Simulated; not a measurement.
# Sharvin conductance of Mn2In2Se5 (R-3m)

Is Mn2In2Se5 (R-3m) a good ballistic conductor along one low-index direction?

Program: an electronic-structure code. Level of theory: plane-wave DFT, LDA, PAW files, collinear spin; ballistic transport by layer matching (Landauer), zero bias. Results are calculated unless marked as measured.

In doubt: warnings of the run leave room for a lower electronic state, so energies may not be the lowest and differences between runs may mislead.

### Step 1. Set-up

It takes space group R-3m (No. 166, trigonal). The conventional cell has a = 4.066 Å, b = 4.066 Å, c = 49.176 Å, α = 90.00°, β = 90.00°, γ = 120.00°. Nearest to Mn lie 6 Se at 2.68 to 2.83 Å. In has 4 Se at 2.57 to 2.66 Å nearest. Nearest to Se lie 3 In at 2.66 Å. Nearest to Se lie 1 In at 2.57 Å and 3 Mn at 2.68 Å. Se has 6 Mn at 2.83 Å nearest. Farther neighbours and most contacts between anions are not listed.

### Step 2. Ground state

A single point of the primitive cell comes first: the pressure, the moment and the density of states show where the cell and the Fermi level stand.

File input.yaml:

```yaml
crystal:
  lattice:
    - [2.0329136016, 1.1737032151, 16.3921123563]
    - [-2.0329136016, 1.1737032151, 16.3921123563]
    - [0.0, -2.3474064303, 16.3921123563]
  atoms:
    - { symbol: Mn, position: [0.301107, 0.301107, 0.301107], spin: 3.5 }
    - { symbol: Mn, position: [0.698893, 0.698893, 0.698893], spin: 3.5 }
    - { symbol: In, position: [0.44403, 0.44403, 0.44403] }
    - { symbol: In, position: [0.55597, 0.55597, 0.55597] }
    - { symbol: Se, position: [0.863799, 0.863799, 0.863799] }
    - { symbol: Se, position: [0.136201, 0.136201, 0.136201] }
    - { symbol: Se, position: [0.608185, 0.608185, 0.608185] }
    - { symbol: Se, position: [0.391815, 0.391815, 0.391815] }
    - { symbol: Se, position: [1.0, 0.0, 0.0] }
magnetization:
  spin_polarized: true
hamiltonian:
  xc: lda
scf:
  occupations: { method: methfessel_paxton, width: 0.05 }
kpoints:
  mp_grid: { grid: [12, 12, 12] }
output:
  dos: { projected: false, e_range: [-8, 6], de: 0.05 }
  forces: true
  stress: true
```

On the command line:

```
$ dft run input.yaml --threads 2 --pin off --max-ram 4096MiB --backend cpu --events-out ev --progress --plain --runs-dir out
```

Numbers of over 12 decimals in the logs are rounded to 6 here.

Output:

```text
basis.fft_grid_basis auto: the FFT boxes are laid along the combinations [[1, 0, -1], [0, 1, -1], [0, 0, 1]] of the cell's own vectors, 4.066, 4.066 and 16.559 Å long. The dense box has 30×30×120 points. Along the cell's own vectors, as sized, it would have 120×120×120, 16.00 times as many. Of the 12 symmetry operations that the crystal satisfies within crystal.symmetry.tolerance (time reversal apart; of a slab, thos [...]
Engine: dft, aarch64-unknown-linux-gnu
Pseudopotentials: kind: paw
Pseudopotential: Mn, paw, valence charge 15, recommended cutoff 420 eV (normal), Mn.paw
Pseudopotential: In, paw, valence charge 13, recommended cutoff 420 eV (normal), In.paw
Pseudopotential: Se, paw, valence charge 16, recommended cutoff 420 eV (normal), Se.paw
Functional definition: SPW92
  exchange = slater_x
  correlation = pw_c
Crystal: 9 atoms, lattice volume = 234.673 Å³
Basis set: ecut = 420 eV, 4597 PW (Γ), FFT grids on a1−a3, a2−a3, a3
Bands: 86, of which v1, the nominal top of the filled ones, is band 68 counted from 1 (67 counted from 0)
Symmetry: 12 space group operations
Space group: R-3m (ITA 166), of the structure as read, at distance tolerance 6.2e-5 Å
Magnetic group: BNS 166.97 (UNI 1327), of the structure as read, at distance tolerance 6.2e-5 Å
k-points: 189 of 1728
Non-local potential: Mn, projectors of the file, l = 0: 3, l = 1: 2, l = 2: 3, l = 3: 1
Non-local potential: In, projectors of the file, l = 0: 2, l = 1: 2, l = 2: 2, l = 3: 2
Non-local potential: Se, projectors of the file, l = 0: 2, l = 1: 2, l = 2: 3, l = 3: 1
PAW form: soft (Blöchl's): semilocal exchange-correlation on the pseudo side does not see the compensation charge
PAW frozen core: Mn, regenerated for the run's functional, and the local potential with it (the file was generated under x = pbe(κ = 0.804, μ = 0.219515), c = pbe(β = 0.066725))
PAW frozen core: In, regenerated for the run's functional, and the local potential with it (the file was generated under x = pbe(κ = 0.804, μ = 0.219515), c = pbe(β = 0.066725))
PAW frozen core: Se, regenerated for the run's functional, and the local potential with it (the file was generated under x = pbe(κ = 0.804, μ = 0.219515), c = pbe(β = 0.066725))
PAW one-centre angular grid: Mn, 590 points (default); XC on 64 Gauss nodes
PAW one-centre angular grid: In, 590 points (default); XC on 64 Gauss nodes
PAW one-centre angular grid: Se, 590 points (default); XC on 64 Gauss nodes
Initial density: superposition of atomic densities (chi_scale 0.1, normalization cell, long waves of neutral atoms (reshape's long-wave potential 2.24 eV rms, cloud 2.62 Å wide))
Starting moments: Σ|m| = 7 μB on 2 of 9 sites
Initial wavefunctions: pseudopotential atomic-orbital guess
Functional: x = slater, c = lda
SCF iter   1: F=—  HF=-45517.545718 eV  |F-HF|=—  |Δ(HF+E_count)|=         —  Δρ=7.39e-2 (↑7.39e-2 ↓3.85e-2)  dr2=4.28e1  dr2_m=8.27e-1  M=7.760 μB ∫|m|=7.779 μB  β_m=0.30  ethr=3.10e-3  ⟨swp⟩=5.9  Hψ=110285  notcnv=0  defer=280
Mixer restart at iter 1: flushing history
preconditioner: auto → Kerker (q_TF=auto, 2.491 Å⁻¹)  [metal: Δε(μ)=0.006 eV  Ē_g=11.119 eV  σ=0.050 eV  W_gap=0.06  n_scr=66 (ndim 8)  ℏωp=20.3 eV  f_vac=0.050  D(μ)=9.28/eV (n_scr^D=72)]
spin=Collinear: Kerker preconditioning applied to the charge; magnetization (m = ρ↑ − ρ↓) channel mixes plain (no charge-response kernel on spin).
SCF iter   2: F=—  HF=-45516.641317 eV  |F-HF|=—  |Δ(HF+E_count)|=   9.04e-1  Δρ=3.79e-2 (↑3.79e-2 ↓1.56e-2)  dr2=1.03e1  dr2_m=9.82e-1  M=8.760 μB ∫|m|=8.776 μB  β_m=0.38  ethr=3.10e-3  ⟨swp⟩=3.3  Hψ=69404  notcnv=0  defer=3645
SCF iter   3: F=—  HF=-45515.885375 eV  |F-HF|=—  |Δ(HF+E_count)|=   7.56e-1  Δρ=1.98e-2 (↑1.98e-2 ↓1.51e-2)  dr2=4.00e0  dr2_m=4.96e-1  M=9.423 μB ∫|m|=9.444 μB  β_m=0.60  ethr=3.10e-3  ⟨swp⟩=2.3  Hψ=43642  notcnv=0  defer=3597
SCF iter   4: F=—  HF=-45515.284653 eV  |F-HF|=—  |Δ(HF+E_count)|=   6.01e-1  Δρ=6.26e-3 (↑6.26e-3 ↓4.29e-3)  dr2=1.16e0  dr2_m=6.13e-3  M=9.768 μB ∫|m|=9.792 μB  β_m=0.76  ethr=2.94e-3  ⟨swp⟩=2.7  Hψ=43723  notcnv=0  defer=3348
SCF iter   5: F=—  HF=-45515.325914 eV  |F-HF|=—  |Δ(HF+E_count)|=   4.13e-2  Δρ=4.56e-3 (↑4.56e-3 ↓2.49e-3)  dr2=6.48e-1  dr2_m=2.22e-2  M=9.714 μB ∫|m|=9.735 μB  β_m=0.67  ethr=8.56e-4  ⟨swp⟩=2.2  Hψ=41672  notcnv=0  defer=3298
SCF iter   6: F=—  HF=-45515.256577 eV  |F-HF|=—  |Δ(HF+E_count)|=   6.93e-2  Δρ=2.54e-3 (↑2.54e-3 ↓2.43e-3)  dr2=1.51e-1  dr2_m=3.89e-4  M=9.662 μB ∫|m|=9.684 μB  β_m=0.83  ethr=4.76e-4  ⟨swp⟩=2.0  Hψ=37888  notcnv=0  defer=3309
SCF iter   7: F=—  HF=-45515.259705 eV  |F-HF|=—  |Δ(HF+E_count)|=   3.13e-3  Δρ=2.57e-3 (↑8.77e-4 ↓2.57e-3)  dr2=5.99e-2  dr2_m=5.14e-3  M=9.642 μB ∫|m|=9.666 μB  β_m=0.82  ethr=1.11e-4  ⟨swp⟩=2.0  Hψ=36758  notcnv=0  defer=3293
SCF iter   8: F=—  HF=-45515.257316 eV  |F-HF|=—  |Δ(HF+E_count)|=   2.39e-3  Δρ=1.72e-3 (↑9.72e-4 ↓1.72e-3)  dr2=1.86e-2  dr2_m=3.45e-3  M=9.611 μB ∫|m|=9.636 μB  β_m=0.91  ethr=4.40e-5  ⟨swp⟩=2.0  Hψ=46121  notcnv=0  defer=3279
SCF iter   9: F=—  HF=-45515.255177 eV  |F-HF|=—  |Δ(HF+E_count)|=   2.14e-3  Δρ=4.86e-4 (↑3.24e-4 ↓4.86e-4)  dr2=1.02e-3  dr2_m=2.63e-4  M=9.607 μB ∫|m|=9.633 μB  β_m=0.84  ethr=1.36e-5  ⟨swp⟩=2.3  Hψ=49758  notcnv=0  defer=3263
[...]
iteration 12: the input's own smearing fills from here on; a Gaussian of 0.05 eV has filled iterations ahead of it
[...]
SCF iter  14: F=—  HF=-45515.253405 eV  |F-HF|=—  |Δ(HF+E_count)|=   1.01e-6  S|Δr|=    0.00e0  Δρ=3.89e-5 (↑3.89e-5 ↓1.45e-5)  dr2=5.15e-5  dr2_m=5.77e-7  M=9.581 μB ∫|m|=9.607 μB  β_m=0.77  ethr=4.34e-8  ⟨swp⟩=2.2  Hψ=44967  notcnv=0  defer=3251
SCF iter  15: F=—  HF=-45515.253401 eV  |F-HF|=—  |Δ(HF+E_count)|=   4.38e-6  S|Δr|=    0.00e0  Δρ=1.38e-5 (↑1.38e-5 ↓1.04e-5)  dr2=1.72e-5  dr2_m=6.91e-8  M=9.581 μB ∫|m|=9.607 μB  β_m=0.88  ethr=3.79e-8  ⟨swp⟩=2.0  Hψ=35918  notcnv=0  defer=3251
SCF iter  16: F=—  HF=-45515.253401 eV  |F-HF|=—  |Δ(HF+E_count)|=   2.40e-7  S|Δr|=    0.00e0  Δρ=2.71e-5 (↑2.71e-5 ↓2.39e-5)  dr2=1.10e-5  dr2_m=4.25e-8  M=9.582 μB ∫|m|=9.608 μB  β_m=0.66  ethr=1.26e-8  ⟨swp⟩=2.0  Hψ=38799  notcnv=0  defer=3251
SCF iter  17: F=—  HF=-45515.253399 eV  |F-HF|=—  |Δ(HF+E_count)|=   1.46e-6  S|Δr|=    0.00e0  Δρ=4.37e-6 (↑4.04e-6 ↓4.37e-6)  dr2=6.87e-7  dr2_m=4.23e-9  M=9.582 μB ∫|m|=9.608 μB  β_m=0.78  ethr=8.08e-9  ⟨swp⟩=1.9  Hψ=34961  notcnv=0  defer=3251
SCF iter  18: F=—  HF=-45515.253399 eV  |F-HF|=—  |Δ(HF+E_count)|=   5.19e-8  S|Δr|=    0.00e0  Δρ=2.43e-6 (↑2.43e-6 ↓1.67e-6)  dr2=1.92e-7  dr2_m=1.86e-9  M=9.582 μB ∫|m|=9.608 μB  β_m=0.78  ethr=5.05e-10  ⟨swp⟩=2.1  Hψ=44704  notcnv=0  defer=3251
iter 19 met the thresholds in force, and the SCF goes on: an eigenvalue changes by 11.72 meV, over its tolerance of 10.00 meV (output.eigenvalues, Limitations)
SCF iter  19: F=-45515.253399 eV  HF=-45515.253399 eV  |F-HF|=5.69e-8  |Δ(HF+E_count)|=   1.03e-8  S|Δr|=    0.00e0  Δρ=9.22e-7 (↑9.22e-7 ↓8.29e-7)  dr2=6.76e-8  dr2_m=1.54e-10  M=9.581 μB ∫|m|=9.608 μB  β_m=0.76  ethr=7.35e-11  ⟨swp⟩=11.6  Hψ=138996  notcnv=0
iter 20 met the thresholds in force, and the SCF goes on: an eigenvalue changes by 11.72 meV, over its tolerance of 10.00 meV (output.eigenvalues, Limitations)
SCF iter  20: F=-45515.253399 eV  HF=-45515.253399 eV  |F-HF|=2.73e-8  |Δ(HF+E_count)|=   3.04e-9  S|Δr|=    0.00e0  Δρ=7.00e-7 (↑5.91e-7 ↓7.00e-7)  dr2=3.25e-8  dr2_m=6.53e-11  M=9.581 μB ∫|m|=9.608 μB  β_m=0.88  ethr=4.97e-11  ⟨swp⟩=3.0  Hψ=76992  notcnv=0
SCF iter  21: F=-45515.253399 eV  HF=-45515.253399 eV  |F-HF|=7.60e-9  |Δ(HF+E_count)|=   2.91e-9  S|Δr|=    0.00e0  Δρ=2.96e-7 (↑2.96e-7 ↓2.69e-7)  dr2=8.22e-9  dr2_m=6.39e-12  M=9.582 μB ∫|m|=9.608 μB  ethr=2.39e-11  ⟨swp⟩=2.0  Hψ=76843  notcnv=0
SCF 1 converged in 21 iterations: F = -45515.253399 eV  dr2 = 8.22e-9
  greatest PAW one-centre occupation: 1.004 electrons in one spin orbital (limit 2), on the Mn atom at site 1 (counted from 0), in its partial waves of l = 1
WARN: an SCF from antiferromagnetic starting moments (-4.28, 4.28, 0.00, 0.00, 0.00, 0.00, 0.00, 0.00, 0.00 Bohr magnetons, atom by atom) was not made, by what the run has read of turns of its moments that order reads lower: the deck asks for what bars it, or types moments that do (magnetization.spin_polarized, in the input reference, names some of the keys), or the run goes by scf.lower_state_search: light, the default, which as a rule tries one only behind a close that has lost an order of both signs, or on which an open d or half-filled 4f shell of a PAW file has lost a moment that was set nearer to Hund's than to what is left; [rest of the remark cut]
this state was not tested for a lower state beside it, because cold or Methfessel-Paxton smearing, or corrected tetrahedra, fill the levels in a way that the test cannot read (fill_not_monotonic; see scf.lower_state_search)
SCF converged after 21 iterations
an eigenvalue changed by more than its tolerance at an iteration that met the thresholds in force, so the SCF went on 2 times: the last check was not made
the last check of whether an eigenvalue changes by more than its tolerance under the output density was not made (no_room)
Magnetization: 9.5815 μB (72.7908 up, 63.2092 down)
Absolute magnetization: 9.5969 μB (∫|ρ↑−ρ↓|, with the PAW one-centre terms)
Spin contamination: 0.1054 ħ² per cell (⟨S²⟩ above its minimum at these occupations)
Per-site moments (μB) at R_I (Å): [(4.215895, 1.105112), (4.215895, 1.105112), (0.013181, 1.059194), (0.013181, 1.059194), (0.023067, 1.097851), (0.023067, 1.097851), (0.061113, 1.059194), (0.061113, 1.059194), (0.095440, 1.168316)]
Free energy (F): -45515.253399 eV
Harris-Foulkes:  -45515.253399 eV  (|F-HF|=7.60e-9)
Internal energy: -45515.253529 eV  (E = F + TS)
E sigma→0 (E₀):  -45515.253432 eV
Entropy (-TS):   0.000130 eV (0.014 meV/atom)
Fermi energy:    8.114891 eV
Step filling:    the computed levels leave a gap of 0.0005 eV = 0.0 smearing widths at the electron count; against every level under it full and every level over it empty, smearing changes F+E_penalty+E_count by +0.158 meV and its σ→0 estimate by +0.125 meV
--- Per-component energies (eV) ---
  E_band       = -2774.439963
  E_kinetic    = 1675.368881
  E_local      = -22470.661155  (includes V_loc(G=0)·N_el)
  E_nonlocal   = -1691.802673
  E_hartree    = 10421.849770
  E_xc         = -1160.355056
  E_vxc        = -971.778394  (∫ρ·V_xc dr)
  E_paw        = -19665.318018  (= ΣΔE_a)
  E_vpaw       = -159.267930  (= ΣTr[D̂ρ^β])
  E_aug_tail   = -0.002995  (compensation charges beyond the density's cutoff)
  E_ewald      = -12636.756074
  E_core_change = 12.423790  (= ΣΔE_core)
  E_smearing   = 0.000130  (= −TS)
  E_closure    = -0.000000  (closes the sum)
  Σ components = -45515.253399   (vs F -45515.253399, Δ=0.00e0)
--- Forces (eV/Å), atoms counted from 1 ---
  atom   1  Mn     0.00000000    -0.00000000     0.04080806
  atom   2  Mn     0.00000000     0.00000000    -0.04080806
  atom   3  In     0.00000000    -0.00000000     0.09423696
  atom   4  In     0.00000000     0.00000000    -0.09423696
  atom   5  Se     0.00000000    -0.00000000     0.35160203
  atom   6  Se     0.00000000     0.00000000    -0.35160203
  atom   7  Se     0.00000000    -0.00000000     0.32609556
  atom   8  Se     0.00000000     0.00000000    -0.32609556
  atom   9  Se    -0.00000000     0.00000000     0.00000000
  max |Σ_I F_I| component: 5.55e-17 eV/Å
--- Stress (GPa, compression-positive) ---
       -5.329367       0.000000       0.000000
        0.000000      -5.329367      -0.000000
       -0.000000      -0.000000      -4.993089
  P = ⅓ Tr σ = -5.2173 GPa (-52.173 kbar)
--- Band table (eV; the first three rows and the last of 378) ---
  k-point 0 ↑: bands = [... 64 lower, 5.9653, 5.9653, 6.5466, 6.7491, 6.7491, 7.3379, 7.5357, 7.5357, ... 14 higher]
  k-point 1 ↑: bands = [... 64 lower, 5.7127, 5.9088, 6.4301, 6.5844, 6.6944, 7.2516, 7.4851, 7.8742, ... 14 higher]
  k-point 2 ↑: bands = [... 64 lower, 5.6238, 5.7360, 6.2053, 6.5110, 6.5278, 6.7927, 7.3457, 7.3635, ... 14 higher]
  k-point 188 ↓: bands = [... 64 lower, 8.5409, 8.5409, 8.5634, 8.7603, 8.8889, 8.8889, 9.0545, 9.5861, ... 14 higher]
```

Run time: 20 min. Hardware: 2 threads of Arm Neoverse N1, shared host; peak memory 3.3 GiB.

This step gave:

| Property | Result |
| --- | --- |
| free energy | -45515.2534 eV |
| Fermi energy | 8.115 eV |
| magnetization | 9.582 μB |
| absolute magnetization | 9.597 μB |
| pressure | -5.217 GPa |

The density of states has structure finer than the step of the table below, so its rows give means over 0.2 eV, whole bins alone (the curve runs from -8 to 1 eV). Peaks (eV: height): total -4.40: 11.1, -4.10: 11.2, -3.75: 13.1, -3.10: 12.9, -2.85: 24.9, -2.25: 11.5, 0.85: 16.3; up -6.85: 4.33, -4.90: 6.53, -4.10: 7.50, -3.75: 10.7, -3.10: 6.99, -2.85: 19.0, -1.95: 5.54; down -6.70: 4.03, -4.40: 6.59, -2.75: 6.94, -2.25: 8.89, 0.85: 14.8.

Cut short of the highest computed levels, where the bands run out. Table of density of states by energy, zero at the Fermi level; means over each step; values in states/eV a cell:

```
energy (eV)  total      up     down
       -7.2      0       0        0
       -7.0  0.651   0.508    0.143
       -6.8   6.70    3.59     3.11
       -6.6   4.79    2.46     2.33
       -6.4   4.97    2.61     2.37
       -6.2   2.45   0.807     1.65
       -6.0  0.429  0.0292    0.400
       -5.8  0.467   0.467        0
       -5.6  0.899   0.899        0
       -5.4   1.24    1.21   0.0292
       -5.2   1.64   0.818    0.826
       -5.0   3.95    2.70     1.25
       -4.8   4.92    3.75     1.17
       -4.6   7.00    4.06     2.93
       -4.4   9.81    4.46     5.36
       -4.2   8.52    5.27     3.25
       -4.0   9.53    6.22     3.31
       -3.8   11.1    8.16     2.96
       -3.6   8.36    4.90     3.45
       -3.4   9.19    5.49     3.70
       -3.2   9.94    5.22     4.72
       -3.0   13.1    8.18     4.97
       -2.8   20.3    13.9     6.35
       -2.6   12.5    7.70     4.82
       -2.4   9.57    4.52     5.04
       -2.2   8.34    2.46     5.89
       -2.0   5.79    3.75     2.04
       -1.8   3.89    2.67     1.22
       -1.6   3.86    2.79     1.07
       -1.4   2.82    2.30    0.525
       -1.2   1.97    1.84    0.131
       -1.0   1.78    1.78        0
       -0.8   3.16    3.16   1.5e-4
       -0.6   1.30    1.29  0.00692
       -0.4   1.96    1.93   0.0302
       -0.2   2.09    1.76    0.332
        0.0   2.61    1.41     1.19
        0.2   2.24   0.136     2.10
        0.4   3.61   0.315     3.30
        0.6   6.81   0.842     5.97
        0.8   13.4    1.45     11.9
```

The pressure of -5.2 GPa shows that this functional would shrink the cell, by an amount that the stiffness sets; the lattice is kept as given.

[end of part 1 of 2]

[Logs are printed without paths, hosts, clocks, repeated set-up lines and the standing remarks that a program may print on its own settings, such as how far it seeks lower states.]

[Hosts, paths, dates, database ids (printed as entryN), source tags and the programs' standing remarks are cut or masked in the printed files.]
